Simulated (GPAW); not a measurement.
# SnTe (Fm-3m): G0W0 with GPAW, start to end

Wanted: ground state, empty states, screening and self-energy for SnTe (Fm-3m).

Method: PBE and many-body steps on it, plane waves, in GPAW 26.7.0.

The database entry behind the starting cell differs from later determinations by our own check (about 0.3 % short), so it need not match the best structure at ambient conditions.

**1. The structure**

The structure is cubic, space group Fm-3m (No. 225). The conventional cell has a = 6.302 Å, b = 6.302 Å, c = 6.302 Å, α = 90.00°, β = 90.00°, γ = 90.00°. Nearest to Sn lie 6 Te at 3.15 Å. Nearest to Te lie 6 Sn at 3.15 Å. Farther neighbours and most contacts between anions are not listed.

The cell and positions come from the Crystallography Open Database and are kept as given unless a step says otherwise. Spin-orbit coupling is left out unless a step names it.

**2. Ground state**

This step: GPAW 26.7.0; DFT, PBE, plane waves, PAW.

The ground-state density comes first.

Contents of run.py:

```python
import json
import numpy as np
from gpaw.mpi import world
from ase import Atoms
from gpaw import GPAW, PW, FermiDirac

atoms = Atoms(['Sn', 'Te'],
    cell=[[0.0000000000, 3.1508500000, 3.1508500000],
      [3.1508500000, 0.0000000000, 3.1508500000],
      [3.1508500000, 3.1508500000, 0.0000000000]],
    scaled_positions=[[0.0000000000, 0.0000000000, 0.0000000000],
      [0.5000000000, 0.5000000000, 0.5000000000]],
    pbc=(True, True, True))
calc = GPAW(mode=PW(450),
    xc='PBE',
    kpts={'size': (6, 6, 6), 'gamma': True},
    occupations=FermiDirac(0.001),
    nbands=-7,
    convergence={'density': 1e-6, 'bands': -3},
    maxiter=100,
    txt='gs.txt')
atoms.calc = calc
res = {'energy': atoms.get_potential_energy()}
kpts = calc.get_ibz_k_points()
res['kpts'] = kpts
res['eigenvalues'] = [calc.get_eigenvalues(kpt=k) for k in range(len(kpts))]
res['n_electrons'] = calc.get_number_of_electrons()
calc.write('gs.gpw')

if world.rank == 0:
    with open('result.json', 'w') as f:
        json.dump(res, f, default=lambda x: x.tolist())
```

Started as:

```
mpirun -n 4 gpaw python run.py
```

Numbers of over 12 decimals in the logs are rounded to 6 here.

What it wrote:

```text
__  _  _
 | _ |_)|_||  |
 |__||  | ||/\| - 26.7.0

Input parameters:
  mode=PW(ecut=450.000000),
  convergence={'density': 1e-06, 'bands': -3},
  kpts=MonkhorstPack(size=(6, 6, 6), gamma=True),
  maxiter=100,
  nbands=-7,
  occupations=Occupations(name='fermi-dirac', width=0.001, fixmagmom=False),
  xc=XC(name='PBE')
  [... matrices ...]
Diagonalizing LCAO Hamiltonian
Converting LCAO to pw mode

                 Te

       Sn

Atoms  # Å, Bohr magnetons
|   | symbol |        x |        y |        z |    initial magnetic moments |
| 0 |     Sn | 0.000000 | 0.000000 | 0.000000 | ( 0.0000,  0.0000,  0.0000) |
| 1 |     Te | 3.150850 | 3.150850 | 3.150850 | ( 0.0000,  0.0000,  0.0000) |

Unit cell  # Å
| periodic |        x |        y |        z |  lengths |    angles |
|      yes | 0.000000 | 3.150850 | 3.150850 | 4.455975 | 60.000000 |
|      yes | 3.150850 | 0.000000 | 3.150850 | 4.455975 | 60.000000 |
|      yes | 3.150850 | 3.150850 | 0.000000 | 4.455975 | 60.000000 |

Number of symmetries: 48
Symmetry operations  # r_c * U_cc + t_c -> r_c
|    | kind |            matrix            |
|  0 |  σ   |  1, 0, 0,  1, 0,-1,  1,-1, 0 |
|  1 |  C2  |  1, 0, 0,  1,-1, 0,  1, 0,-1 |
|  2 |  E   |  1, 0, 0,  0, 1, 0,  0, 0, 1 |
|  3 |  σ   |  1, 0, 0,  0, 0, 1,  0, 1, 0 |
|  4 |  C4  |  1, 0,-1,  1, 0, 0,  1,-1, 0 |
|  5 |  S6  |  1, 0,-1,  1,-1, 0,  1, 0, 0 |
|  6 |  σ   |  1, 0,-1,  0, 1,-1,  0, 0,-1 |
|  7 |  C3  |  1, 0,-1,  0, 0,-1,  0, 1,-1 |
|  8 |  S6  |  1,-1, 0,  1, 0, 0,  1, 0,-1 |
|  9 |  C4  |  1,-1, 0,  1, 0,-1,  1, 0, 0 |
| 10 |  C3  |  1,-1, 0,  0,-1, 1,  0,-1, 0 |
| 11 |  σ   |  1,-1, 0,  0,-1, 0,  0,-1, 1 |
| 12 |  σ   |  0, 1, 0,  1, 0, 0,  0, 0, 1 |
| 13 |  C4  |  0, 1, 0,  0, 1,-1, -1, 1, 0 |
| 14 |  C3  |  0, 1, 0,  0, 0, 1,  1, 0, 0 |
| 15 |  S6  |  0, 1, 0, -1, 1, 0,  0, 1,-1 |
| 16 |  C2  |  0, 1,-1,  1, 0,-1,  0, 0,-1 |
| 17 |  σ   |  0, 1,-1,  0, 1, 0, -1, 1, 0 |
| 18 |  S4  |  0, 1,-1,  0, 0,-1,  1, 0,-1 |
| 19 |  C4  |  0, 1,-1, -1, 1, 0,  0, 1, 0 |
| 20 |  C3  |  0, 0, 1,  1, 0, 0,  0, 1, 0 |
| 21 |  σ   |  0, 0, 1,  0, 1, 0,  1, 0, 0 |
| 22 |  S6  |  0, 0, 1,  0,-1, 1, -1, 0, 1 |
| 23 |  C4  |  0, 0, 1, -1, 0, 1,  0,-1, 1 |
| 24 |  S4  |  0, 0,-1,  1, 0,-1,  0, 1,-1 |
| 25 |  C3  |  0, 0,-1,  0, 1,-1,  1, 0,-1 |
| 26 |  C2  |  0, 0,-1,  0,-1, 0, -1, 0, 0 |
| 27 |  S6  |  0, 0,-1, -1, 0, 0,  0,-1, 0 |
| 28 |  S4  |  0,-1, 1,  1,-1, 0,  0,-1, 0 |
| 29 |  C4  |  0,-1, 1,  0, 0, 1, -1, 0, 1 |
| 30 |  C2  |  0,-1, 1,  0,-1, 0,  1,-1, 0 |
| 31 |  σ   |  0,-1, 1, -1, 0, 1,  0, 0, 1 |
| 32 |  C3  |  0,-1, 0,  1,-1, 0,  0,-1, 1 |
| 33 |  S6  |  0,-1, 0,  0, 0,-1, -1, 0, 0 |
| 34 |  S4  |  0,-1, 0,  0,-1, 1,  1,-1, 0 |
| 35 |  C2  |  0,-1, 0, -1, 0, 0,  0, 0,-1 |
| 36 |  C2  | -1, 1, 0,  0, 1, 0,  0, 1,-1 |
| 37 |  S6  | -1, 1, 0,  0, 1,-1,  0, 1, 0 |
| 38 |  S4  | -1, 1, 0, -1, 0, 1, -1, 0, 0 |
| 39 |  C3  | -1, 1, 0, -1, 0, 0, -1, 0, 1 |
| 40 |  S6  | -1, 0, 1,  0, 0, 1,  0,-1, 1 |
| 41 |  C2  | -1, 0, 1,  0,-1, 1,  0, 0, 1 |
| 42 |  C3  | -1, 0, 1, -1, 1, 0, -1, 0, 0 |
| 43 |  S4  | -1, 0, 1, -1, 0, 0, -1, 1, 0 |
| 44 |  C2  | -1, 0, 0,  0, 0,-1,  0,-1, 0 |
| 45 |  i   | -1, 0, 0,  0,-1, 0,  0, 0,-1 |
| 46 |  σ   | -1, 0, 0, -1, 1, 0, -1, 0, 1 |
| 47 |  C2  | -1, 0, 0, -1, 0, 1, -1, 1, 0 |

BZ-sampling:
  Number of BZ points: 216
  Number of IBZ points: 16

  Monkhorst-Pack size: [6, 6, 6]
  Monkhorst-Pack shift: [0.083333, 0.083333, 0.083333]

K-points  # in reciprocal-cell coordinates
|     |                                coordinates |     weight |
|   0 | (  0.00000000,   0.00000000,   0.00000000) | 0.00462963 |
|   1 | (  0.16666667,   0.16666667,   0.00000000) | 0.02777778 |
|   2 | (  0.16666667,   0.16666667,   0.16666667) | 0.03703704 |
|   3 | (  0.33333333,   0.16666667,   0.16666667) | 0.05555556 |
|   4 | (  0.33333333,   0.33333333,  -0.33333333) | 0.05555556 |
|   5 | (  0.33333333,   0.33333333,   0.00000000) | 0.02777778 |
|   6 | (  0.33333333,   0.33333333,   0.16666667) | 0.11111111 |
|   7 | (  0.33333333,   0.33333333,   0.33333333) | 0.03703704 |
|   8 | (  0.50000000,   0.33333333,  -0.33333333) | 0.11111111 |
|   9 | (  0.50000000,   0.33333333,  -0.16666667) | 0.05555556 |
| ... |                                            |            |
|  15 | (  0.50000000,   0.50000000,   0.50000000) | 0.01851852 |

Plane wave coefficients: 1380
Cutoff: 450.000000 eV

Spin-components: 1 (collinear spins)
Bands:           17
Projectors:      11
Spin-degeneracy: 2
Datatype:        complex128

  Storage: CPU
  Wave functions: 5_931_776 bytes (1_482_944 per core)
  Projectors: 7_676_416 bytes (1_919_104 per core)
  [... matrices ...]
Parallelization:
  kpt:    4
  domain: 1
  band:   1

Density:
  Valence electrons: 20.0
  Components: 1
  Grid points: [24 24 24]
  Charge: 0.0  # |e|

Potential:
  Grid points: [24 24 24]

species:
  Sn:
    name:    Tin
    Z:       50.0
    valence: 14
    core:    36
    charge:  0.0  # [|e|]
    compensation charges:
      type: gauss
      rc: 0.38  # [Å]
      lmax: 2
    cutoffs:
      filter: 2.23  # [Å]
      core: 2.35  # [Å]
    projectors
    | kind |    occ | energy [eV] | rcut [Å] |
    |   5s |  2.000 |     -10.538 |    1.201 |
    |   5p |  2.000 |      -3.696 |    1.270 |
    |   4d | 10.000 |     -25.845 |    1.185 |
    |    s |        |      16.674 |    1.201 |
    |    p |        |      23.515 |    1.270 |
    |    d |        |       1.367 |    1.185 |

    Using partial waves for Sn as LCAO basis

  Te:
    name:    Tellurium
    Z:       52.0
    valence: 6
    core:    46
    charge:  0.0  # [|e|]
    compensation charges:
      type: gauss
      rc: 0.36  # [Å]
      lmax: 2
    cutoffs:
      filter: 2.09  # [Å]
      core: 3.17  # [Å]
    projectors
    | kind |    occ | energy [eV] | rcut [Å] |
    |   5s |  2.000 |     -15.089 |    1.180 |
    |   5p |  4.000 |      -5.955 |    1.196 |
    |    s |        |      12.123 |    1.180 |
    |    p |        |      21.256 |    1.196 |
    |    d |        |       0.000 |    1.238 |

    Using partial waves for Te as LCAO basis

Reference energy: -352801.376741  # eV

eigensolver:
  PPCG
  Converge bands: -3
  niter=2

density mixing:
  MSR1-Mixer
  Pratt-step length: 0.05
  Maximum mixing coefficient: 0.75
  Old densities: 10
  SVD Regularization: 0.005
  Good broyden scale: 1.0
  Trust region scale: 1.0
  Backstep threshold: 4.0
  History deletion threshold: 6.0
  Fourier metric: weight=20.0, sigma=0.015

occupation numbers:
  Fermi-Dirac:
    width: 0.0010  # eV

poisson solver:
  ecut: 3600.000000  # eV

xc functional:
  name: PBE with 2 nearest neighbor stencil

Initialization done in: 1.354 s

convergence criteria:
- Maximum integral of absolute [dens]ity change: 1e-06 electrons / valence electron
- Maximum [total energy] change in last 3 cyles: 0.0005 eV / valence electron
- Maximum integral of absolute [eigenst]ate change: 4e-08 eV^2 / valence electron
maximum number of iterations: 100

SCF iterations
|iter     |     time |      energy | eigst |  dens |
|iter:   1|  |   -7.804533 | +1.93 |       |
|iter:   2|  |   -7.798776 | -0.15 | -1.48 |
|iter:   3|  |   -7.767897 | -1.97 | -1.52 |
|iter:   4|  |   -7.769270 | -3.76 | -2.10 |
|iter:   5|  |   -7.769503c| -4.52 | -2.59 |
|iter:   6|  |   -7.769511c| -6.05 | -3.31 |
|iter:   7|  |   -7.769512c| -7.31 | -4.16 |
|iter:   8|  |   -7.769512c| -7.40c| -4.72 |
|iter:   9|  |   -7.769512c| -7.97c| -5.68 |
|iter:  10|  |   -7.769512c| -8.51c| -6.36c|

Converged in 10 steps
SCF loop duration: 2.620 s (0.262 s/step)
Energy contributions relative to reference atoms: (reference = -352801.376741)
  [... matrices ...]
Energy contributions:
  Kinetic:          15.137101
  Coulomb:         -15.196345
  Zero:              0.183612
  External:          0.000000
  Xc:               -7.893880
  Entropy:          -0.000000
  Spinorbit:         0.000000
  ----------------------------
  Free energy:      -7.769512
  Extrapolated:     -7.769512

dipole moment: (-21.371137, -21.371137, -21.371137)  # |e|*Ang

Fermi level: 6.505
Eigenvalues  # (at kpt = [0.000, 0.000, 0.000])
| band index |      eig [eV] | occ [0-2] |
|          0 |       -15.437 |     2.000 |
|        ... |               |           |
|          2 |       -15.430 |     2.000 |
|          3 |       -15.430 |     2.000 |
|          4 |       -15.430 |     2.000 |
|          5 |        -6.331 |     2.000 |
|          6 |         1.797 |     2.000 |
|          7 |         4.305 |     2.000 |
|          8 |         4.305 |     2.000 |
|          9 |         4.305 |     2.000 |
|         10 |         9.802 |     0.000 |
|         11 |         9.802 |     0.000 |
|         12 |         9.802 |     0.000 |
|         13 |        11.236 |     0.000 |
|         14 |        11.236 |     0.000 |
|         15 |        11.236 |     0.000 |
|         16 |        13.375 |     0.000 |

Gap: 0.105 eV
Transition (v -> c):
  (s=0, k=15, n=9, [0.50, 0.50, 0.50]) -> (s=0, k=15, n=10, [0.50, 0.50, 0.50])
No difference between direct/indirect transitions
# Writing to gs.gpw (mode='')
  [... matrices ...]
```

Elapsed: 6.1 s, on 4 MPI ranks of Arm Neoverse V1, shared host; peak memory 0.63 GiB; 24 s of CPU time.

Numbers from this step:

| Quantity | Value |
| --- | --- |
| total energy | -7.770 eV |
| gap | 0.1055 eV |
| k of the valence top | 0.5, 0.5, 0.5 |
| k of the conduction bottom | 0.5, 0.5, 0.5 |
| least direct gap | 0.1055 eV |

The gap is direct, at (0.500, 0.500, 0.500).

**3. Bands along the symmetry lines**

The cheap functional maps the bands first; the places of the edges decide which points the dearer methods must see.

Contents of run.py:

```python
import json
import numpy as np
from gpaw.mpi import world
from gpaw import GPAW

path = [[0.000000, 0.000000, 0.000000],
    [0.062500, 0.000000, 0.062500],
    [0.125000, 0.000000, 0.125000],
    [0.187500, 0.000000, 0.187500],
    [0.250000, 0.000000, 0.250000],
    [0.312500, 0.000000, 0.312500],
    [0.375000, 0.000000, 0.375000],
    [0.437500, 0.000000, 0.437500],
    [0.500000, 0.000000, 0.500000],
    [0.515625, 0.031250, 0.515625],
    [0.531250, 0.062500, 0.531250],
    [0.546875, 0.093750, 0.546875],
    [0.562500, 0.125000, 0.562500],
    [0.578125, 0.156250, 0.578125],
    [0.593750, 0.187500, 0.593750],
    [0.609375, 0.218750, 0.609375],
    [0.625000, 0.250000, 0.625000],
    [0.375000, 0.375000, 0.750000],
    [0.328125, 0.328125, 0.656250],
    [0.281250, 0.281250, 0.562500],
    [0.234375, 0.234375, 0.468750],
    [0.187500, 0.187500, 0.375000],
    [0.140625, 0.140625, 0.281250],
    [0.093750, 0.093750, 0.187500],
    [0.046875, 0.046875, 0.093750],
    [0.000000, 0.000000, 0.000000],
    [0.062500, 0.062500, 0.062500],
    [0.125000, 0.125000, 0.125000],
    [0.187500, 0.187500, 0.187500],
    [0.250000, 0.250000, 0.250000],
    [0.312500, 0.312500, 0.312500],
    [0.375000, 0.375000, 0.375000],
    [0.437500, 0.437500, 0.437500],
    [0.500000, 0.500000, 0.500000],
    [0.500000, 0.468750, 0.531250],
    [0.500000, 0.437500, 0.562500],
    [0.500000, 0.406250, 0.593750],
    [0.500000, 0.375000, 0.625000],
    [0.500000, 0.343750, 0.656250],
    [0.500000, 0.312500, 0.687500],
    [0.500000, 0.281250, 0.718750],
    [0.500000, 0.250000, 0.750000],
    [0.500000, 0.218750, 0.718750],
    [0.500000, 0.187500, 0.687500],
    [0.500000, 0.156250, 0.656250],
    [0.500000, 0.125000, 0.625000],
    [0.500000, 0.093750, 0.593750],
    [0.500000, 0.062500, 0.562500],
    [0.500000, 0.031250, 0.531250],
    [0.500000, 0.000000, 0.500000]]
calc = GPAW('gs.gpw').fixed_density(kpts=path,
    symmetry='off',
    nbands=20,
    convergence={'bands': 16},
    txt='bands.txt')
res = {}
kpts = calc.get_ibz_k_points()
res['kpts'] = kpts
res['eigenvalues'] = [calc.get_eigenvalues(kpt=k) for k in range(len(kpts))]
res['n_electrons'] = calc.get_number_of_electrons()

if world.rank == 0:
    with open('result.json', 'w') as f:
        json.dump(res, f, default=lambda x: x.tolist())
```

Started as:

```
mpirun -n 4 gpaw python run.py
```

What it wrote:

```text
Diagonalizing LCAO Hamiltonian
Converting LCAO to pw mode
convergence criteria:
- Maximum integral of absolute [eigenst]ate change: 4e-08 eV^2 / valence electron
maximum number of iterations: 100

SCF iterations
|iter     |     time |      energy | eigst |  dens |
|iter:   1|  |             | +2.35 |       |
|iter:   2|  |             | +0.14 |       |
|iter:   3|  |             | -1.14 |       |
[...]
|iter:   7|  |             | -5.74 |       |
|iter:   8|  |             | -6.84 |       |
|iter:   9|  |             | -7.63c|       |
SCF steps: 9
  __  _  _
 | _ |_)|_||  |
 |__||  | ||/\| - 26.7.0

Input parameters:
  mode=PW(ecut=450.000000),
  convergence={'bands': 16},
  gpts=array([24, 24, 24]),
  kpts=KPoints(kpts=array([[0.      , 0.      , 0.      ],
         [0.0625  , 0.      , 0.0625  ],
         [0.125   , 0.      , 0.125   ],
         [0.1875  , 0.      , 0.1875  ],
[...]
[0.515625, 0.03125 , 0.515625],
[...]
[0.546875, 0.09375 , 0.546875],
[...]
[0.578125, 0.15625 , 0.578125],
[...]
[0.609375, 0.21875 , 0.609375],
[...]
[0.328125, 0.328125, 0.65625 ],
[...]
[0.234375, 0.234375, 0.46875 ],
[...]
[0.140625, 0.140625, 0.28125 ],
[...]
[0.046875, 0.046875, 0.09375 ],
[...]
[0.5     , 0.0625  , 0.5625  ],
         [0.5     , 0.03125 , 0.53125 ],
         [0.5     , 0.      , 0.5     ]])),
  maxiter=100,
  nbands=20,
  occupations=Occupations(name='fermi-dirac', width=0.001, fixmagmom=False),
  parallel={},
  symmetry=Symmetry(point_group=False, time_reversal=False),
  xc=XC(name='PBE')
  [... matrices ...]
timing:  # [seconds]
  Total: 0.048  # ━━━━━━━━━━━━━━━━━━━━━━━━━━━━━━━━━━━━━━━━━━━━━━━━━━━━━━━━━━━
```

The job ended after 10 s (4 MPI ranks; peak memory 0.68 GiB).

This step gave:

```
gap                        : 0.1055 eV
k of the valence top       : 0.5, 0.5, 0.5
k of the conduction bottom : 0.5, 0.5, 0.5
least direct gap           : 0.1055 eV
```

The gap is 0.105 eV, as in the run before at this level.

Electronic bands along the path, in eV, zero at the top of the highest filled band:

```csv
point,band 7,band 8,band 9,band 10,band 11,band 12,band 13,band 14
Γ,-4.67,-2.16,-2.16,-2.16,3.33,3.33,3.33,4.77
halfway,-6.35,-3.07,-3.07,-2.05,2.02,3.00,3.86,3.86
X,-6.47,-5.59,-3.76,-3.76,2.17,4.91,4.91,6.37
halfway,-6.82,-5.49,-3.63,-3.42,2.57,4.25,4.48,6.14
U,-7.42,-5.19,-3.26,-2.72,3.01,3.08,4.19,5.55
jump to K,-7.42,-5.19,-3.26,-2.72,3.01,3.08,4.19,5.55
halfway,-6.96,-3.43,-1.64,-0.29,0.55,0.72,3.63,5.20
Γ,-4.67,-2.16,-2.16,-2.16,3.33,3.33,3.33,4.77
halfway,-6.67,-2.05,-2.05,-0.96,1.56,1.56,1.63,5.14
L,-8.33,-1.82,-1.82,0.00,0.11,0.35,0.35,7.77
halfway,-7.96,-3.78,-3.40,-0.95,0.49,2.91,3.57,6.04
W,-7.37,-4.84,-4.84,-0.83,0.83,4.62,4.62,6.06
halfway,-6.99,-5.39,-4.14,-2.59,2.93,3.02,5.17,5.92
X,-6.47,-5.59,-3.76,-3.76,2.17,4.91,4.91,6.37
```

The electronic bands as a text plot (rows in eV, shown from -8.0 to 4.8 only):

```
    4.5 |++       +   +++   ++     ++++++++            ++++    ++
    4.0 |  ++ ++++      +++   ++                       +   ++
    3.4 |+++++  ++       +      ++++++++              +       +
    2.9 |     ++++      +++          +  +++          ++      +
    2.4 | +       ++++++   +               +                  +++
    1.8 |     ++           +++     ++      ++       ++      +
    1.3 |  ++               ++   ++         +++     +      +
    0.8 |    +                +++              +  ++   ++++
    0.2 |                                       +++++++
   -0.3 |                       *              ** **
   -0.8 |  ***                ** **         ***     ********
   -1.3 |                   **     **      *                *
   -1.9 | *   **           *  ********  ************
   -2.4 |****               **     ******           *        *
   -2.9 |    ***         ***     **                  *        *
   -3.5 |       ***** *****     *                    **        **
   -4.0 |            *        **                      **     ****
   -4.5 |*        *         **        **                ** **
   -5.1 | *        **    ***         *  *                 ***
   -5.6 |  **        ****          **    **                  ****
   -6.1 |    ***                 **        *
   -6.7 |       ********                    *                 ***
   -7.2 |               ***   ***            **          *****
   -7.7 |                  ***                 *      ***
         Γ           X  U|K            Γ         L        W     X
```

**4. Empty states on the mesh, 4×4×4 mesh, 748 bands**

The sums over transitions need many empty states on a uniform mesh; this step solves for them.

Contents of run.py:

```python
import json
import numpy as np
from gpaw.mpi import world
from gpaw import GPAW

calc = GPAW('gs.gpw').fixed_density(kpts={'size': (4, 4, 4), 'gamma': True},
    parallel={'domain': 1, 'band': 1},
    txt='nscf.txt')
calc.diagonalize_full_hamiltonian(nbands=748)
calc.write('full.gpw', mode='all')
res = {}
kpts = calc.get_ibz_k_points()
res['kpts'] = kpts
res['eigenvalues'] = [calc.get_eigenvalues(kpt=k) for k in range(len(kpts))]
res['n_electrons'] = calc.get_number_of_electrons()

if world.rank == 0:
    with open('result.json', 'w') as f:
        json.dump(res, f, default=lambda x: x.tolist())
```

Started as:

```
mpirun -n 4 gpaw python run.py
```

What it wrote:

```text
Diagonalizing LCAO Hamiltonian
Converting LCAO to pw mode
convergence criteria:
- Maximum integral of absolute [eigenst]ate change: 4e-08 eV^2 / valence electron
maximum number of iterations: 100

SCF iterations
|iter     |     time |      energy | eigst |  dens |
|iter:   1|  |             | +1.71 |       |
|iter:   2|  |             | -0.27 |       |
|iter:   3|  |             | -1.92 |       |
|iter:   4|  |             | -3.38 |       |
|iter:   5|  |             | -4.79 |       |
|iter:   6|  |             | -5.96 |       |
|iter:   7|  |             | -6.97 |       |
|iter:   8|  |             | -7.54c|       |
SCF steps: 8
  __  _  _
 | _ |_)|_||  |
 |__||  | ||/\| - 26.7.0

Input parameters:
  mode=PW(ecut=450.000000),
  convergence={'density': 1e-06, 'bands': -3},
  gpts=array([24, 24, 24]),
  kpts=MonkhorstPack(size=(4, 4, 4), gamma=True),
  maxiter=100,
  nbands=17,
  occupations=Occupations(name='fermi-dirac', width=0.001, fixmagmom=False),
  parallel={'domain': 1, 'band': 1},
  xc=XC(name='PBE')
Matrix size: 1363x1363
# Writing to full.gpw (mode='all')
  [... matrices ...]

timing:  # [seconds]
  Total: 10.075  # ━━━━━━━━━━━━━━━━━━━━━━━━━━━━━━━━━━━━━━━━━━━━━━━━━━━━━━━━━━
```

It took 15 s on 4 MPI ranks; peak memory 1.3 GiB.

This step gave:

```yaml
gap: 0.1055 eV
k_of_the_valence_top: 0.5, 0.5, 0.5
k_of_the_conduction_bottom: 0.5, 0.5, 0.5
least_direct_gap: 0.1055 eV
k_points_computed: 8
lowest_point_of_the_top_converged_band_above_the_valence_top: 284.9741 eV
```

On this mesh the gap is 0.105 eV.

[end of part 1 of 2]

[Paths, hosts, dates, memory and timing lines, banners, echoed tables and standing remarks are left out of the program output.]

[Logs are printed without paths, hosts, clocks, repeated set-up lines and the standing remarks that a program may print on its own settings, such as how far it seeks lower states.]

[Runs of the session that timed out or met a known fault of the program may be left out.]

[Hosts, paths, dates, database ids (printed as entryN), source tags and the programs' standing remarks are cut or masked in the printed files.]
